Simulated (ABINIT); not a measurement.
# Quasiparticle gap of SbSI (Pna2_1) in ABINIT, part 2 of 2

Wanted: ground state, empty states, screening and self-energy for SbSI (Pna2_1).

ABINIT 10.8.3; LDA and many-body steps on it, plane waves. Known limits of the many-body steps: not at the basis limit; no spin-orbit coupling; coarse k mesh.

So far. Step 2 (Ground state): The gap is indirect, with the least direct gap 0.04 eV higher.

## 3. Empty states on the mesh, 2×1×4 mesh, 346 bands

Level of this step: DFT, LDA, plane waves, norm-conserving pseudopotentials (ABINIT).

The sums over transitions need many empty states on a uniform mesh; this step solves for them.

File run.abi:

```
acell 3*1.0 Angstrom
rprim 
  9.150549000000 0.000000000000 0.000000000000
  0.000000000000 10.702902000000 0.000000000000
  0.000000000000 0.000000000000 4.143220000000
ntypat 3
znucl 51 16 53
natom 12
typat 1 1 1 1 2 2 2 2 3 3 3 3
xred 
  0.604376000000 0.377816000000 0.281016000000
  0.395624000000 0.622184000000 0.781016000000
  0.895624000000 0.877816000000 0.781016000000
  0.104376000000 0.122184000000 0.281016000000
  0.350023000000 0.459803000000 0.267326000000
  0.649977000000 0.540197000000 0.767326000000
  0.149977000000 0.959803000000 0.767326000000
  0.850023000000 0.040197000000 0.267326000000
  0.009848000000 0.682230000000 0.260958000000
  0.990152000000 0.317770000000 0.760958000000
  0.490152000000 0.182230000000 0.760958000000
  0.509848000000 0.817770000000 0.260958000000
pp_dirpath "pseudos"
pseudos "Sb.upf, S.upf, I.upf"
ecut 40
ngkpt 2 1 4
nshiftk 1
shiftk 0 0 0
kptopt 1
chksymbreak 0
iscf -2
irdden 1
istwfk *1
nband 346
nbdbuf 30
tolwfr 1e-09
nstep 60
prtvol 0
indata_prefix "in"
outdata_prefix "out"
tmpdata_prefix "tmp"
```

Command:

```
$ OMP_NUM_THREADS=1 mpirun -n 6 abinit run.abi > log
```

Numbers of over 12 decimals in the logs are rounded to 6 here.

Log:

```text
.Version 10.8.3 of ABINIT. v10.8.2 released Aug 2026.

 Symmetries : space group Pn a 2_1 (# 33); Bravais oP (primitive ortho.)
[... echo of the input left out ...]
== DATASET  1 ==================================================================
-   mpi_nproc: 6, omp_nthreads: 1 (-1 if OMP is not activated)

--- !DatasetInfo
iteration_state: {dtset: 1, }
dimensions: {natom: 12, nkpt: 6, mband: 346, nsppol: 1, nspinor: 1, nspden: 1, mpw: 33148, }
cutoff_energies: {ecut:  40.0, pawecutdg:  -1.0, }
electrons: {nelect:   1.84000000E+02, charge:   0.00000000E+00, occopt:   1.00000000E+00, tsmear:   1.00000000E-02, }

 Real(R)+Recip(G) space primitive vectors, cartesian coordinates (Bohr,Bohr^-1):
 R(1)= 17.2920315  0.0000000  0.0000000  G(1)=  0.0578301  0.0000000  0.0000000
 R(2)=  0.0000000 20.2255535  0.0000000  G(2)=  0.0000000  0.0494424  0.0000000
 R(3)=  0.0000000  0.0000000  7.8295511  G(3)=  0.0000000  0.0000000  0.1277212
 Unit cell volume ucvol=  2.7383143E+03 bohr^3
 Angles (23,13,12)=  9.00000000E+01  9.00000000E+01  9.00000000E+01 degrees

 getcut: wavevector=  0.0000  0.0000  0.0000  ngfft= 100 120  48
         ecut(hartree)=     40.000   => boxcut(ratio)=   2.03123

--- Pseudopotential description ------------------------------------------------
- Sb Generated using ONCVPSP code by D. R. Hamann
- 51.00000  23.00000  180309                  znucl, zion, pspdat
12 -1012 2 -1 1416                            pspcod,pspxc,lmax,lloc,mmax
     nproj     2     2     2
  pspatm : epsatm=   28.31692806
         --- l  ekb(1:nproj) -->
             0    9.526597   -0.496072
             1    3.688000   -0.447498
             2   -2.897051   -0.798973
 pspatm: atomic psp has been read  and splines computed

- S Generated using ONCVPSP code by D. R. Hamann
- 16.00000   6.00000  180309                  znucl, zion, pspdat
12 -1012 2 -1 1132                            pspcod,pspxc,lmax,lloc,mmax
     nproj     2     2     2
  pspatm : epsatm=    8.64647033
         --- l  ekb(1:nproj) -->
[...]
pspatm: atomic psp has been read  and splines computed

- I Generated using ONCVPSP code by D. R. Hamann
- 53.00000  17.00000  201210                  znucl, zion, pspdat
12 -1012 2 -1 1182                            pspcod,pspxc,lmax,lloc,mmax
     nproj     2     2     2
  pspatm : epsatm=   39.11250345
         --- l  ekb(1:nproj) -->
[...]
pspatm: atomic psp has been read  and splines computed

--------------------------------------------------------------------------------

================================================================================
 prteigrs : about to open file out_EIG
 Non-SCF case, kpt    1 (  0.00000  0.00000  0.00000), residuals and eigenvalues=
  8.67E-10  2.72E-10  8.73E-10  7.50E-10  6.27E-10  4.10E-10  5.01E-10  5.15E-10
  4.29E-10  5.16E-10  4.59E-10  5.82E-10  5.02E-10  4.89E-10  5.44E-10  6.46E-10
[...]
-3.4631E+00 -3.4631E+00 -3.4628E+00 -3.4628E+00 -3.4628E+00 -3.4628E+00
 -3.4606E+00 -3.4606E+00 -3.4606E+00 -3.4606E+00 -1.5177E+00 -1.5177E+00
[...]
1.4225E+00  1.4299E+00  1.4321E+00  1.4358E+00  1.4400E+00  1.4417E+00
  1.4457E+00  1.4503E+00  1.4505E+00  1.4602E+00  1.4612E+00  1.4726E+00
  1.4732E+00  1.4813E+00  1.4829E+00  1.4874E+00
 prteigrs : prtvol=0 or 1, do not print more k-points.

--- !ResultsGS
iteration_state: {dtset: 1, }
comment   : Summary of ground state results
lattice_vectors:
- [ 17.2920315,   0.0000000,   0.0000000, ]
- [  0.0000000,  20.2255535,   0.0000000, ]
- [  0.0000000,   0.0000000,   7.8295511, ]
lattice_lengths: [  17.29203,   20.22555,    7.82955, ]
lattice_angles: [ 90.000,  90.000,  90.000, ] # degrees, (23, 13, 12)
lattice_volume:   2.7383143E+03
convergence: {deltae:  0.000E+00, res2:  0.000E+00, residm:  9.998E-10, diffor:  0.000E+00, }
etotal    :  -1.55136977E+03
entropy   :   0.00000000E+00
fermie    :   9.09395635E-02
cartesian_stress_tensor: null
pressure_GPa: null
xred      :
- [  6.0438E-01,   3.7782E-01,   2.8102E-01, Sb]
- [  3.9562E-01,   6.2218E-01,   7.8102E-01, Sb]
- [  8.9562E-01,   8.7782E-01,   7.8102E-01, Sb]
- [  1.0438E-01,   1.2218E-01,   2.8102E-01, Sb]
- [  3.5002E-01,   4.5980E-01,   2.6733E-01,  S]
- [  6.4998E-01,   5.4020E-01,   7.6733E-01,  S]
- [  1.4998E-01,   9.5980E-01,   7.6733E-01,  S]
- [  8.5002E-01,   4.0197E-02,   2.6733E-01,  S]
- [  9.8480E-03,   6.8223E-01,   2.6096E-01,  I]
- [  9.9015E-01,   3.1777E-01,   7.6096E-01,  I]
- [  4.9015E-01,   1.8223E-01,   7.6096E-01,  I]
- [  5.0985E-01,   8.1777E-01,   2.6096E-01,  I]
cartesian_forces: null
force_length_stats: {min: null, max: null, mean: null, }

 Integrated electronic density in atomic spheres:
 ------------------------------------------------
 Atom  Sphere_radius  Integrated_density
[...]
================================================================================

 ----iterations are completed or convergence reached----

 Mean square residual over all n,k,spin=   50.332E-11; max=  99.977E-11
 reduced coordinates (array xred) for   12 atoms
[...]
0.490152000000      0.182230000000      0.760958000000
       0.509848000000      0.817770000000      0.260958000000

 cartesian coordinates (angstrom) at end:
    1      5.530372     4.043728     1.164311
    2      3.620177     6.659174     3.235921
[...]
11      4.485160     1.950390     3.152816
   12      4.665389     8.752512     1.081206
 length scales=  1.889726125908  1.889726125908  1.889726125908 bohr
              =  1.000000000000  1.000000000000  1.000000000000 angstroms
 prteigrs : about to open file out_EIG
 Eigenvalues (hartree) for nkpt=   6  k points:
 kpt#   1, nband=346, wtk=  0.12500, kpt=  0.0000  0.0000  0.0000 (reduced coord)
[...]
1.41654    1.42215    1.42249    1.42987    1.43211    1.43579    1.43996    1.44171
   1.44570    1.45031    1.45048    1.46018    1.46123    1.47265    1.47318    1.48129
   1.48288    1.48740
 prteigrs : prtvol=0 or 1, do not print more k-points.

== END DATASET(S) ==============================================================
================================================================================

 -outvars: echo values of variables after computation  --------
            nband         346
             nkpt           6
          spgroup          33
 [... the other variables as echoed above ...]

 Calculation completed.
```

Run time: 24 min. Hardware: 6 MPI ranks of Arm Neoverse N1, shared host; peak memory 2.2 GiB.

Numbers from this step:

```
gap                                                           : 1.919 eV
k of the valence top                                          : 0.5, 0, 0
k of the conduction bottom                                    : 0, 0, 0
least direct gap                                              : 1.977 eV
k points computed                                             : 6
lowest point of the top converged band, above the valence top : 34.36 eV
```

On this mesh the gap is 1.919 eV. The earlier step found 1.625 eV, so this mesh misses an edge.

## 4. Screening, 2×1×4 mesh, 183 bands, screening to 98 eV

The RPA dielectric matrix is built and inverted for each q.

This step: RPA screening on LDA, plane waves, norm-conserving pseudopotentials.

Edit run.abi of step 3 so:

```diff
@@ -30,10 +30,11 @@
 chksymbreak 0
-iscf -2
-irdden 1
 istwfk *1
-nband 346
-nbdbuf 30
-tolwfr 1e-09
-nstep 60
-prtvol 0
+occopt 1
+irdwfk 1
+optdriver 3
+nband 183
+ecuteps 3.6
+inclvkb 2
+awtr 1
+symchi 1
 indata_prefix "in"
@@ -41 +42,2 @@
 tmpdata_prefix "tmp"
+gwmem 10
```

Command:

```
$ OMP_NUM_THREADS=1 mpirun -n 8 abinit run.abi > log
```

Log:

```text
.Version 10.8.3 of ABINIT. v10.8.2 released Aug 2026.

 Symmetries : space group Pn a 2_1 (# 33); Bravais oP (primitive ortho.)
[... echo of the input left out ...]
== DATASET  1 ==================================================================
-   mpi_nproc: 8, omp_nthreads: 1 (-1 if OMP is not activated)

--- !DatasetInfo
iteration_state: {dtset: 1, }
dimensions: {natom: 12, nkpt: 6, mband: 183, nsppol: 1, nspinor: 1, nspden: 1, mpw: 33148, }
cutoff_energies: {ecut:  40.0, pawecutdg:  -1.0, }
electrons: {nelect:   1.84000000E+02, charge:   0.00000000E+00, occopt:   1.00000000E+00, tsmear:   1.00000000E-02, }

 SCREENING: Calculation of the susceptibility and dielectric matrices

 Based on a program developped by R.W. Godby, V. Olevano, G. Onida, and L. Reining.
 Incorporated in ABINIT by V. Olevano, G.-M. Rignanese, and M. Torrent.
.Using double precision arithmetic ; gwpc =  8

[... cell and pseudopotentials left out ...]
--------------------------------------------------------------------------------

 ==== K-mesh for the wavefunctions ====
 Number of points in the irreducible wedge :     6
[... list of points left out ...]
 Together with  4 symmetry operations and time-reversal symmetry
 yields     8 points in the full Brillouin Zone.

 ==== Q-mesh for the screening function ====
 Number of points in the irreducible wedge :     6
[... list of points left out ...]
 Together with  4 symmetry operations and time-reversal symmetry
 yields     8 points in the full Brillouin Zone.

 setmesh: FFT mesh size selected  =    72x   80x   30
          total number of points  =       172800

 vcoul_init : cutoff-mode = AUXILIARY_FUNCTION
 q-points for optical limit:   1
     1)      0.000010    0.000020    0.000030

- screening: taking advantage of time-reversal symmetry
- Maximum band index for partially occupied states nbvw = 92
- Remaining bands to be divided among processors   nbcw = 91
- Number of bands treated by each node ~11

 Number of electrons calculated from density =  184.0000; Expected =  184.0000
 average of density, n =  0.067195
 r_s =    1.5259
 omega_plasma =   25.0048 [eV]

 calculating chi0 at frequencies [eV] :
  1    0.000000E+00    0.000000E+00
  2    0.000000E+00    2.500477E+01

--------------------------------------------------------------------------------
  q-point number  1        q = ( 0.000000, 0.000000, 0.000000) [r.l.u.]
--------------------------------------------------------------------------------
[... chi0 elements left out ...]
 For q-point:  0.000010 0.000020 0.000030
  dielectric constant =  10.9477
  dielectric constant without local fields =  12.8213

  Average fulfillment of the sum rule on Im[epsilon] for q-point    1 :     29.44  [%]
[... wings left out ...]
  q-point number  2        q = ( 0.500000, 0.000000, 0.000000) [r.l.u.]
--------------------------------------------------------------------------------
[... chi0 elements left out ...]
  Average fulfillment of the sum rule on Im[epsilon] for q-point    2 :     33.40  [%]

 [... 4 further q-points ...]
```

It took 19 min on 8 MPI ranks; peak memory 7 GiB.

Numbers from this step:

```yaml
eps_infinity_with_local_fields_on_this_mesh_along_the_program_s_q_direction: 10.95
the_same_without_local_fields: 12.82
plasma_frequency: 25.00 eV
plane_waves_in_the_screening_matrix: 889
```

Local fields lower ε∞ by 15 %. On a Γ-centred mesh this coarse the value itself is usually too large, while a short band sum pulls it down.

## 5. Self-energy, 2×1×4 mesh, 183 bands, screening to 98 eV

The self-energy is evaluated for the states that the input lists, and the levels follow from it, in one-shot runs by the linearised quasiparticle equation.

This step: G0W0 on LDA, plane waves, norm-conserving pseudopotentials.

Edit run.abi of step 4 so:

```diff
@@ -33,8 +33,17 @@
 irdwfk 1
-optdriver 3
+optdriver 4
 nband 183
+gwcalctyp 0
+ecutsigx 40
+symsigma 1
+nkptgw 2
+kptgw 
+  0.5000000000 0.0000000000 0.0000000000
+  0.0000000000 0.0000000000 0.0000000000
+bdgw 
+  91 94
+  91 94
 ecuteps 3.6
-inclvkb 2
-awtr 1
-symchi 1
+irdscr 1
+ppmodel 1
 indata_prefix "in"
```

Log:

```text
.Version 10.8.3 of ABINIT. v10.8.2 released Aug 2026.

 Symmetries : space group Pn a 2_1 (# 33); Bravais oP (primitive ortho.)
[... echo of the input left out ...]
== DATASET  1 ==================================================================
-   mpi_nproc: 8, omp_nthreads: 1 (-1 if OMP is not activated)

--- !DatasetInfo
iteration_state: {dtset: 1, }
dimensions: {natom: 12, nkpt: 6, mband: 183, nsppol: 1, nspinor: 1, nspden: 1, mpw: 33148, }
cutoff_energies: {ecut:  40.0, pawecutdg:  -1.0, }
electrons: {nelect:   1.84000000E+02, charge:   0.00000000E+00, occopt:   1.00000000E+00, tsmear:   1.00000000E-02, }

 SIGMA: Calculation of the GW corrections

 Based on a program developped by R.W. Godby, V. Olevano, G. Onida, and L. Reining.
 Incorporated in ABINIT by V. Olevano, G.-M. Rignanese, and M. Torrent.
.Using double precision arithmetic ; gwpc =  8

[... cell and pseudopotentials left out ...]
--------------------------------------------------------------------------------

 ==== K-mesh for the wavefunctions ====
 Number of points in the irreducible wedge :     6
[... list of points left out ...]
 Together with  4 symmetry operations and time-reversal symmetry
 yields     8 points in the full Brillouin Zone.

 ==== Q-mesh for screening function ====
 Number of points in the irreducible wedge :     6
[... list of points left out ...]
 Together with  4 symmetry operations and time-reversal symmetry
 yields     8 points in the full Brillouin Zone.

 vcoul_init : cutoff-mode = AUXILIARY_FUNCTION
 q-points for optical limit:   1
     1)      0.000010    0.000020    0.000030
 setmesh: FFT mesh size selected  =   108x  120x   48
          total number of points  =       622080

 Number of electrons calculated from density =  184.0000; Expected =  184.0000
 average of density, n =  0.067195
 r_s =    1.5259
 omega_plasma =   25.0048 [eV]

 === KS Band Gaps ===
  >>>> For spin  1
   Minimum direct gap =   1.9766 [eV], located at k-point      :   0.0000  0.0000  0.0000
   Fundamental gap    =   1.9194 [eV], Top of valence bands at :   0.5000  0.0000  0.0000
                                       Bottom of conduction at :   0.0000  0.0000  0.0000
 SIGMA fundamental parameters:
 PLASMON POLE MODEL  1
 number of plane-waves for SigmaX                33023
 number of plane-waves for SigmaC and W            889
 number of plane-waves for wavefunctions         33023
 number of bands                                   183
 number of independent spin polarizations            1
 number of spinorial components                      1
 number of k-points in IBZ                           6
 number of q-points in IBZ                           6
 number of symmetry operations                       4
 number of k-points in BZ                            8
 number of q-points in BZ                            8
 number of frequencies for dSigma/dE                 9
 frequency step for dSigma/dE [eV]                0.25
 number of omega for Sigma on real axis              0
 max omega for Sigma on real axis  [eV]           0.00
 zcut for avoiding poles [eV]                     0.10

 EPSILON^-1 parameters (SCR file):
 dimension of the eps^-1 matrix on file            889
 dimension of the eps^-1 matrix used               889
 number of plane-waves for wavefunctions         33023
 number of bands                                   183
 number of q-points in IBZ                           6
 number of frequencies                               2
 number of real frequencies                          1
 number of imag frequencies                          1

 matrix elements of self-energy operator (all in [eV])

 Perturbative Calculation

--- !SelfEnergy_ee
iteration_state: {dtset: 1, }
kpoint     : [   0.500,    0.000,    0.000, ]
spin       : 1
KS_gap     :    2.161
QP_gap     :    3.411
Delta_QP_KS:    1.249
data: !SigmaeeData |
     Band     E0 <VxcDFT>   SigX SigC(E0)      Z dSigC/dE  Sig(E)    E-E0       E
       91   2.475 -12.932 -15.586   2.683   0.777  -0.287 -12.910   0.022   2.497
       92   2.475 -12.932 -15.586   2.683   0.777  -0.287 -12.910   0.022   2.497
       93   4.636 -11.783  -7.821  -2.361   0.794  -0.259 -10.511   1.272   5.907
       94   4.636 -11.783  -7.821  -2.361   0.794  -0.259 -10.511   1.272   5.907

--- !SelfEnergy_ee
iteration_state: {dtset: 1, }
kpoint     : [   0.000,    0.000,    0.000, ]
spin       : 1
KS_gap     :    1.977
QP_gap     :    3.035
Delta_QP_KS:    1.058
data: !SigmaeeData |
     Band     E0 <VxcDFT>   SigX SigC(E0)      Z dSigC/dE  Sig(E)    E-E0       E
       91   2.245 -12.662 -15.336   2.715   0.775  -0.290 -12.630   0.032   2.278
       92   2.417 -12.911 -15.246   2.547   0.773  -0.294 -12.748   0.164   2.581
       93   4.394 -11.948  -8.240  -2.168   0.794  -0.260 -10.726   1.222   5.616
       94   4.419 -12.250  -8.900  -1.973   0.798  -0.253 -11.151   1.099   5.518

== END DATASET(S) ==============================================================
================================================================================

 -outvars: echo values of variables after computation  --------
           etotal      0.0000000000E+00
            nband         183
             nkpt           6
          spgroup          33
 [... the other variables as echoed above ...]

 Calculation completed.
```

The job ended after 99 s (8 MPI ranks; peak memory 4.7 GiB).

Numbers from this step:

| Property | Result |
| --- | --- |
| G0W0 gap on the points computed | 2.937 eV |
| starting gap on the mesh | 1.919 eV |
| k of the valence top | 0, 0, 0 |
| k of the conduction bottom | 0, 0, 0 |
| Z at the valence top | 0.773 |
| Z at the conduction bottom | 0.798 |
| least direct G0W0 gap on the computed points | 2.937 eV |

The gap on the mesh goes from 1.92 eV to 2.94 eV, a correction of +1.02 eV. The start differs from the 1.63 eV found before because the two sample other k points.

Limits: finite bands, cutoff and mesh; no spin-orbit coupling; coarse k mesh. v1 is the top filled band, c1 the lowest empty one. The levels before and after the correction (eV, zero at the valence-band top of each column):

```csv
,conduction bottom,valence top
Kohn-Sham,1.92,0.00
G0W0,2.94,0.00
```

```csv
,level,energy (eV)
Kohn-Sham,Γ v2,-0.229
Kohn-Sham,Γ v1,-0.057
Kohn-Sham,Γ c1,1.919
Kohn-Sham,Γ c2,1.944
G0W0,Γ v2,-0.303
G0W0,Γ v1,0.000
G0W0,Γ c1,3.035
G0W0,Γ c2,2.937
```

## 6. Where the time went

Times are wall times on the hardware named with each run, good to a factor of about two.

```csv
step,time,share,memory (GiB)
ground state,16 min,27 %,2.1
empty states on the mesh,24 min,39 %,2.2
screening,19 min,31 %,7.0
self-energy,99 s,3 %,4.7
```

## 7. What came out

```
LDA gap                              : 1.63 eV, indirect (only 45 meV under the direct gap)
G0W0 gap on the mesh                 : 2.94 eV
G0W0 gap over the zone (rigid shift) : 2.64 eV
GW settings                          : 2×1×4 mesh, 183 bands, screening to 98 eV, Godby-Needs plasmon pole
known limits                         : not at the basis limit; no spin-orbit coupling; coarse k mesh
```

What this shows: G0W0 moves the gap on the mesh from 1.92 eV to 2.94 eV (+1.02 eV), with Z of 0.77 and 0.80 at the edges. The mesh misses the band edges by 0.29 eV in all; a rigid shift gives 2.64 eV for the zone. Local fields lower the RPA ε∞ on this mesh from 12.82 to 10.95; a Γ-centred mesh this coarse tends to raise both, most where the direct gap is narrow, while a short band sum lowers them. Only 2 of the mesh's irreducible points were corrected, so a valley elsewhere could overtake. Against experiment, by G0W0@LDA: the gap of 2.64 eV lies +0.64 eV from the measured 2 eV (indirect, 80 K, quoted 2022). The calculation has static nuclei and no excitons; a measured gap holds zero-point and thermal motion, which mostly lowers it. Bands and cutoff are finite, so the gap is not at the basis limit. The miss can reach some tenths of an eV and take either sign; the mesh is an error of its own. In the G0W0 run levels were corrected at 2 k points alone, so a gap called «on the mesh» is the least over those, and an edge elsewhere would be missed. A denser mesh or path gives a starting gap of 1.63 eV: the GW mesh misses a band edge, so its gaps are not the fundamental one. The 2×1×4 mesh is coarse for this cell, which bears on the long-range parts of exchange and screening. The many-body steps are scalar-relativistic: spin-orbit coupling is not in them.

[Paths, hosts, dates, memory and timing lines, banners, echoed tables and standing remarks are left out of the program output.]

[Logs are printed without paths, hosts, clocks, repeated set-up lines and the standing remarks that a program may print on its own settings, such as how far it seeks lower states.]

[Runs of the session that timed out or met a known fault of the program may be left out.]

[Hosts, paths, dates, database ids (printed as entryN), source tags and the programs' standing remarks are cut or masked in the printed files.]

[G0W0 gaps are taken among the corrected bands and points alone; a level outside them can change the order at an edge.]

[Where the unnamed code stands beside ABINIT at settings called matched, ABINIT's density can come from a denser mesh and the files from another edition; pairs whose starting gaps differed by over 0.03 eV were left out, so agreement reads better than it is.]
